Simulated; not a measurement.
# Bands by layer and vacuum level of bilayer C3N4, part 4 of 4

How far below the vacuum do the levels of bilayer C3N4 lie, and where along the normal do they sit?

DFT, r2SCAN, plane-wave PAW, default files, scalar-relativistic.

So far, gap on the k-mesh (eV): step 2 (the crystal that the slab is cut from) 1.82.

**5. A slab without images along the normal**

Cutting the Coulomb interaction along the normal removes the images by another route.

The input, input.yaml:

```yaml
crystal:
  lattice:
    - [4.753909802, 0.0, 0.0]
    - [-2.376954901, 4.1170066559, 0.0]
    - [0.0, 0.0, 18.5800174523]
  atoms:
    - { symbol: "N", position: [0.5035100378, 0.4964899622, 0.5856330864] }
    - { symbol: "N", position: [0.5035100378, 0.0070200757, 0.5856330864] }
    - { symbol: "N", position: [0.9929799243, 0.4964899622, 0.5856330864] }
    - { symbol: C, position: [0.3533935657, 0.1766967828, 0.5856005282] }
    - { symbol: C, position: [0.8233032172, 0.1766967828, 0.5856005282] }
    - { symbol: C, position: [0.8233032172, 0.6466064343, 0.5856005282] }
    - { symbol: "N", position: [0.0, 0.0, 0.585346293] }
    - { symbol: "N", position: [0.8368015922, 0.1631984078, 0.4148287537] }
    - { symbol: "N", position: [0.8368015922, 0.6736031844, 0.4148287537] }
    - { symbol: "N", position: [0.3263968156, 0.1631984078, 0.4148287537] }
    - { symbol: C, position: [0.6860981066, 0.8430490533, 0.4148099131] }
    - { symbol: C, position: [0.1569509467, 0.8430490533, 0.4148099131] }
    - { symbol: C, position: [0.1569509467, 0.3139018934, 0.4148099131] }
    - { symbol: "N", position: [0.3333333333, 0.6666666667, 0.4144887938] }
  periodic: [true, true, false]
kpoints:
  mp_grid: { grid: [6, 6, 1] }
scf:
  occupations: { method: fermi_dirac, width: 0.02 }
  n_extra_bands: 12
hamiltonian:
  xc: r2scan
  pseudopotentials: { kind: paw }
output:
  forces: true
  write_potential: true
  volumetric_format: []
  dos:
    projected: true
    de: 0.05
    e_range: [-30, 12]
    method: { smearing: { sigma: 0.12, scheme: gaussian } }
```

Started as:

```bash
> dft run input.yaml --threads 4 --pin off --max-ram 12288MiB --backend cpu --events-out ev --progress --plain --runs-dir out
```

Numbers of over 12 decimals in the logs are rounded to 6 here.

The log of the run:

```text
Warning: crystal.periodic: the lattice vector that does not repeat stood 0.000° off the slab's normal, 18.580 Å along it as the deck builds it. The run solves the slab on a vector along the normal, 30.160 Å long, with every atom where it was (on the deck's vector they left 15.40 Å outside them, and the widest stretch free of ions among them is 3.17 Å). A fractional position that the run reports is one of the run's ce [...]
crystal.periodic: the lattice vector that does not repeat stood 0.000° off the slab's normal, 18.580 Å along it as the deck builds it. The run solves the slab on a vector along the normal, 30.160 Å long, with every atom where it was (on the deck's vector they left 15.40 Å outside them, and the widest stretch free of ions among them is 3.17 Å). A fractional position that the run reports is one of the run's cell, which [...]
[...]
Crystal: 14 atoms, lattice volume = 590.283 Å³
Basis set: ecut = 500 eV, 14983 PW (Γ), exchange–correlation on 144×144×900 points (64 copies of the dense FFT grid, shifted against one another)
Bands: 44, of which v1, the nominal top of the filled ones, is band 32 counted from 1 (31 counted from 0)
Symmetry: 6 space group operations
[...]
k-points: 7 of 36 (time reversal used)
[...]
SCF iter   1: F=—  HF=-4583.283049 eV  |F-HF|=—  |Δ(HF+E_count)|=         —  Δρ=9.65e-3  dr2=5.89e-1  dr2_τ=2.57e0  ethr=1.77e-3  ⟨swp⟩=19.7  Hψ=2806  notcnv=0  defer=12
[...]
SCF iter   8: F=-4583.404982 eV  HF=-4583.404982 eV  |F-HF|=8.74e-9  |Δ(HF+E_count)|=   2.32e-7  Δρ=1.60e-6  dr2=2.64e-8  dr2_τ=1.57e-9  ethr=1.56e-10  ⟨swp⟩=33.1  Hψ=3809  notcnv=0
SCF 1 converged in 8 iterations: F = -4583.404982 eV  dr2 = 2.64e-8
[...]
SCF converged after 8 iterations
Free energy (F): -4583.404982 eV
[...]
Internal energy: -4583.404982 eV  (E = F + TS)
E sigma→0 (E₀):  -4583.404982 eV
Fermi energy:    -3.805729 eV
[...]
--- Forces (eV/Å), atoms counted from 1 ---
  atom   1  N      0.00481374    -0.00277922     0.01441509
  atom   2  N     -0.00000000     0.00555843     0.01441509
  atom   3  N     -0.00481374    -0.00277922     0.01441509
  atom   4  C      0.05794789     0.03345623     0.01405648
  atom   5  C     -0.05794789     0.03345623     0.01405648
  atom   6  C     -0.00000000    -0.06691246     0.01405648
  atom   7  N      0.00000000     0.00000000     0.01239837
  atom   8  N      0.00506795    -0.00292598    -0.01411761
  atom   9  N     -0.00000000     0.00585196    -0.01411761
  atom  10  N     -0.00506795    -0.00292598    -0.01411761
  atom  11  C      0.05545912     0.03201934    -0.01390278
  atom  12  C     -0.05545912     0.03201934    -0.01390278
  atom  13  C     -0.00000000    -0.06403867    -0.01390278
  atom  14  N      0.00000000     0.00000000    -0.01371298
  max |Σ_I F_I| component: 3.89e-5 eV/Å
--- Band table (eV; the first three rows and the last of 7) ---
  k-point 0: bands = [... 28 lower, -4.7744, -4.7744, -4.7464, -4.7464, -2.8696, -2.8696, -2.5514, -2.5514, ... 8 higher]
  k-point 1: bands = [... 28 lower, -5.3443, -5.3173, -4.8900, -4.8622, -2.6886, -2.3564, -2.3423, -2.0141, ... 8 higher]
  k-point 2: bands = [... 28 lower, -6.7436, -6.7189, -5.1277, -5.1007, -2.2799, -1.9416, -1.1874, -0.9193 (-0.9193°), ... 8 higher]
  k-point 6: bands = [... 28 lower, -6.4476, -6.4161, -5.9072, -5.8834, -2.3441, -2.2656, 0.4326, 0.4512, ... 8 higher]
  ° read free of the cell's end (the report's vacuum.weakly_bound_levels)
```

Elapsed: 27 s, on 4 threads of Arm Neoverse N1, shared host; peak memory 1.8 GiB; 1.8 min of CPU time.

Numbers from this step:

```yaml
fermi_energy: -3.806 eV
gap_on_the_k_mesh: 1.877 eV
ionisation_potential_upper_face: 4.765 eV
upper_vacuum_level_less_the_lowest_empty_level_kohn_sham_affinity: 2.888 eV
ionisation_potential_lower_face: 4.728 eV
```

Simulated valence spectra by photon energy, shown to 13 eV, since a deeper line would dwarf them at some energies; the 100 % can be that line's tail at the edge; this run's widths, added to any smearing of the DOS itself: Gaussian 0.45 eV, Lorentzian 0.2 eV. Intensity against binding energy, zero at the valence-band maximum; values in % of the maximum within 13 eV:

```csv
binding energy (eV),21.2 eV,150 eV,1486.7 eV,9251.7 eV
-1.0,1.80,2.57,2.35,2.30
-0.5,4.91,7.13,6.50,6.36
0.0,30.4,44.7,41.5,40.9
0.5,65.4,99.0,98.4,98.2
1.0,36.1,54.8,55.9,56.1
1.5,37.7,51.8,41.8,39.6
2.0,79.0,95.0,48.7,38.5
2.5,58.6,75.1,49.7,44.0
3.0,35.5,53.7,57.4,58.3
3.5,49.6,55.3,39.6,36.5
4.0,70.0,66.1,30.4,23.0
4.5,65.5,82.2,76.3,75.2
5.0,36.6,49.9,52.8,53.7
5.5,39.3,51.2,50.8,50.9
6.0,52.9,64.5,58.5,57.6
6.5,48.3,54.4,42.9,40.6
7.0,61.1,61.4,36.5,31.4
7.5,98.4,88.0,33.7,22.2
8.0,80.3,70.4,25.3,15.5
8.5,45.9,42.3,19.6,14.5
9.0,44.4,43.0,23.4,18.6
9.5,61.0,60.4,35.3,28.9
10.0,40.5,39.0,20.5,15.9
10.5,32.0,35.2,26.0,23.1
11.0,37.8,49.9,46.5,44.0
11.5,-,22.2,25.1,24.7
12.0,-,41.7,45.0,43.7
12.5,-,17.3,19.2,18.8
```

From the valence-band maximum. Planar mean, electrostatic potential against z:

z (Å), planar mean, electrostatic potential (eV) and a bar from the least value:
```
        0        4.7 ##############################
        1        4.7 ##############################
        2        4.7 ##############################
        3        4.7 ##############################
        4        4.7 ##############################
        5        4.7 ##############################
        6        4.6 ##############################
        7       -0.8 ########################
        8      -17.4 ######
        9        4.1 #############################
       10        1.9 ###########################
       11      -23.4 
       12        3.6 #############################
       13        4.7 ##############################
       14        4.8 ##############################
       15        4.8 ##############################
       16        4.8 ##############################
       17        4.8 ##############################
       18        4.8 ##############################
       19        4.8 ##############################
       20        4.8 ##############################
       21        4.8 ##############################
       22        4.8 ##############################
       23        4.8 ##############################
       24        4.8 ##############################
       25        4.7 ##############################
       26        4.7 ##############################
       27        4.7 ##############################
       28        4.7 ##############################
       29        4.7 ##############################
       30        4.7 ##############################
```

Spectra as before, but with a recipe of its own (widths, and in some runs the light), which changes peak heights and what is resolved: Gaussian 0.45 eV, Lorentzian 0.2 eV plus 0 times the binding energy, linear light, analyser at 30°, emission 0° from the normal, Fermi edge at 300 K; some photon energies differ too.

Side by side:

```csv
quantity,this run,base run,difference
"ionisation potential, upper face (eV)",4.7649,4.7474,0.0175
upper vacuum level less the lowest empty level (Kohn–Sham affinity) (eV),2.8881,2.8694,0.0187
gap on the k-mesh (eV),1.8768,1.8780,-0.00118
```

The ionisation potential, upper vacuum level less the lowest empty level (Kohn–Sham affinity) and gap on the k-mesh move by 0.02 eV at most against the base run, so this change doesn't matter for them.

**6. Constant-energy maps**

Analysers record intensity over the zone at fixed energy, so the same weights are taken on a square grid of wave vectors.

input.yaml, as its differences from that of step 5:

```diff
@@ -20,3 +20,2 @@
     - { symbol: "N", position: [0.3333333333, 0.6666666667, 0.4144887938] }
-  periodic: [true, true, false]
 kpoints:
@@ -33,6 +32,16 @@
   volumetric_format: []
-  dos:
-    projected: true
-    de: 0.05
-    e_range: [-30, 12]
-    method: { smearing: { sigma: 0.12, scheme: gaussian } }
+  eigenstates:
+    kpoints:
+      - [0.2887883, -0.2603216, 0.0]
+      - [0.3776897, -0.3047723, 0.0]
+      - [0.4665912, -0.349223, 0.0]
+      - [-0.4445073, -0.3936738, 0.0]
+      - [-0.3556059, -0.4381245, 0.0]
+      - [-0.2667044, -0.4825752, 0.0]
+      # [... 73 more points ...]
+      - [-0.0889015, 0.0444507, 0.0]
+      - [0.0, 0.0, 0.0]
+    e_range: [-3.0, 1.5]
+    unfold:
+      supercell_matrix: [[1, 0, 0], [0, 1, 0], [0, 0, 1]]
+      layers: { axis: 3, edges: [0.199203, 0.45789, 0.542232, 0.543462, 0.800918] }
```

The log of the run:

```text
[...]
Crystal: 14 atoms, lattice volume = 363.646 Å³
Basis set: ecut = 500 eV, 9217 PW (Γ), exchange–correlation on 144×144×576 points (64 copies of the dense FFT grid, shifted against one another)
Bands: 44, of which v1, the nominal top of the filled ones, is band 32 counted from 1 (31 counted from 0)
Symmetry: 6 space group operations
[...]
k-points: 7 of 36 (time reversal used)
[...]
SCF iter   1: F=—  HF=-4583.282608 eV  |F-HF|=—  |Δ(HF+E_count)|=         —  Δρ=1.23e-2  dr2=5.86e-1  dr2_τ=2.57e0  ethr=1.77e-3  ⟨swp⟩=14.0  Hψ=2031  notcnv=0  defer=5
[...]
SCF iter   8: F=-4583.405016 eV  HF=-4583.405016 eV  |F-HF|=7.99e-9  |Δ(HF+E_count)|=   2.48e-7  Δρ=1.83e-6  dr2=1.62e-8  dr2_τ=1.46e-9  ethr=1.56e-10  ⟨swp⟩=21.4  Hψ=2719  notcnv=0
SCF 1 converged in 8 iterations: F = -4583.405016 eV  dr2 = 1.62e-8
[...]
SCF converged after 8 iterations
Free energy (F): -4583.405016 eV
[...]
Internal energy: -4583.405016 eV  (E = F + TS)
E sigma→0 (E₀):  -4583.405016 eV
Fermi energy:    -0.087303 eV
[...]
--- Forces (eV/Å), atoms counted from 1 ---
  atom   1  N      0.00483215    -0.00278984     0.01475836
  atom   2  N      0.00000000     0.00557969     0.01475836
  atom   3  N     -0.00483215    -0.00278984     0.01475836
  atom   4  C      0.05791799     0.03343897     0.01356923
  atom   5  C     -0.05791799     0.03343897     0.01356923
  atom   6  C      0.00000000    -0.06687793     0.01356923
  atom   7  N      0.00000000     0.00000000     0.01283768
  atom   8  N      0.00505996    -0.00292137    -0.01382566
  atom   9  N      0.00000000     0.00584273    -0.01382566
  atom  10  N     -0.00505996    -0.00292137    -0.01382566
  atom  11  C      0.05544713     0.03201241    -0.01433960
  atom  12  C     -0.05544713     0.03201241    -0.01433960
  atom  13  C      0.00000000    -0.06402483    -0.01433960
  atom  14  N      0.00000000     0.00000000    -0.01336036
  max |Σ_I F_I| component: 3.57e-5 eV/Å
--- Band table (eV; the first three rows and the last of 7) ---
  k-point 0: bands = [... 28 lower, -1.0549, -1.0549, -1.0288, -1.0288, 0.8492, 0.8492, 1.1670, 1.1670, ... 8 higher]
  k-point 1: bands = [... 28 lower, -1.6244, -1.6000, -1.1703, -1.1447, 1.0302, 1.3624, 1.3760, 1.7042, ... 8 higher]
  k-point 2: bands = [... 28 lower, -3.0238, -3.0017, -1.4077, -1.3836, 1.4390, 1.7767, 2.5314, 2.7991, ... 8 higher]
  k-point 6: bands = [... 28 lower, -2.7275, -2.6992, -2.1870, -2.1664, 1.3761, 1.4514, 4.1528, 4.1682, ... 8 higher]
```

The job ended after 1.9 min (4 threads; peak memory 1.8 GiB; 7.7 min of CPU time).

Numbers from this step:

```yaml
fermi_energy: -0.08730 eV
gap_on_the_k_mesh: 1.878 eV
ionisation_potential_upper_face: 4.747 eV
upper_vacuum_level_less_the_lowest_empty_level_kohn_sham_affinity: 2.869 eV
ionisation_potential_lower_face: 4.747 eV
```

A(k, E = -0.30 eV), top over kx and ky. Zero: valence-band maximum; centre [0, 0, 0]; axes [1, 0, 0], [0, 1, 0].

Ten even steps from '_' (0.06 eV⁻¹) to '@' (3.12 eV⁻¹):
```
@@--__________..==..__________--@@
@@..__________..::..__________..@@
@@..____________::____________..@@
@@--__________..==..__________--@@
##==::..______==@@==______..::==##
......::::--++@@++@@++--::::......
______..**@@++======++@@**..______
________--%%--@@--@@--%%--________
________::@@==--..--==@@::________
________--%%--@@--@@--%%--________
______..**@@++======++@@**..______
......::::--++@@++@@++--::::......
##==::..______==@@==______..::==##
@@--__________..==..__________--@@
@@..____________::____________..@@
@@..__________..::..__________..@@
@@--__________..==..__________--@@
```
Columns: kx (Å⁻¹) from -0.94 to 0.94; rows upwards: ky (Å⁻¹) from -0.94 to 0.94.

A(k, E = -0.80 eV), top over kx and ky. Zero: valence-band maximum; centre [0, 0, 0]; axes [1, 0, 0], [0, 1, 0].

Ten even steps from '_' (0.10 eV⁻¹) to '@' (3.10 eV⁻¹):
```
____..@@====##______##====@@..____
____%%::__..@@..__..@@..__::%%____
____%%::__..@@..__..@@..__::%%____
____..@@====##______##====@@..____
______..----..______..----..______
..____________......____________..
@@%%::______==..__..==______::%%@@
....%%::____::______::____::%%....
____::**__::__________::__**::____
....%%::____::______::____::%%....
@@%%::______==..__..==______::%%@@
..____________......____________..
______..----..______..----..______
____..@@====##______##====@@..____
____%%::__..@@..__..@@..__::%%____
____%%::__..@@..__..@@..__::%%____
____..@@====##______##====@@..____
```
Columns: kx (Å⁻¹) from -0.94 to 0.94; rows upwards: ky (Å⁻¹) from -0.94 to 0.94.

Levels are drawn here with a half width of 0.1 eV, so heights of A(k,E) don't compare between steps with other widths.

In the map at -0.30 eV the intensity peaks 1.25 Å⁻¹ from the map's centre (the map runs past the first zone), and 35 % of the points pass 30 % of that peak; the grid step of 0.12 Å⁻¹ is coarse against sharp contours.

**7. Outcome**

| Quantity | Value |
| --- | --- |
| ionisation potential | 4.75 eV |
| electron affinity (Kohn–Sham) | 2.87 eV |

What this shows: The valence top of bilayer C3N4 lies 4.75 eV below the vacuum and the lowest empty level 2.87 eV. The gap on the path is direct at Γ. At 21.2 eV the valence spectrum has its highest listed peaks within 10.8 eV at 0.5 eV (N 2p), 2.1 eV (N 2p), 4.2 eV (N 2p), 7.6 eV (N 2p) and 9.4 eV (N 2p). At 1486.7 eV the valence spectrum has its highest listed peaks within 25.2 eV at 0.5 eV (N 2s), 2.8 eV (N 2s), 4.7 eV (N 2s), 19.2 eV (N 2s) and 23.0 eV (N 2s). The shell named is the one with most of the intensity, cross sections included, not always the one with most states there. In the main run, from 1486.7 eV towards hard X-rays the N 2s share grows by 10 points, as its cross section falls more slowly with photon energy than those of the shells it gains on. With Coulomb interaction cut along the normal, the ionisation potential stays within 0.02 eV. The structure comes from a computed Materials Project entry, not from a measurement. The slab is slightly polar and has no dipole correction: the values for both faces are one reading in the middle of a sloping vacuum, and the faces differ by about 0.05 eV. The affinity uses the Kohn–Sham gap, which is too small, so the true affinity is lower and the true ionisation potential usually higher.

[Logs are printed without paths, hosts, clocks, repeated set-up lines and the standing remarks that a program may print on its own settings, such as how far it seeks lower states.]

[Hosts, paths, dates, database ids (printed as entryN), source tags and the programs' standing remarks are cut or masked in the printed files.]

[Maps of the electrostatic potential energy from the program leave out the sawtooth potential of an applied field or a dipole correction, so their vacuum need not be flat; work functions include it.]
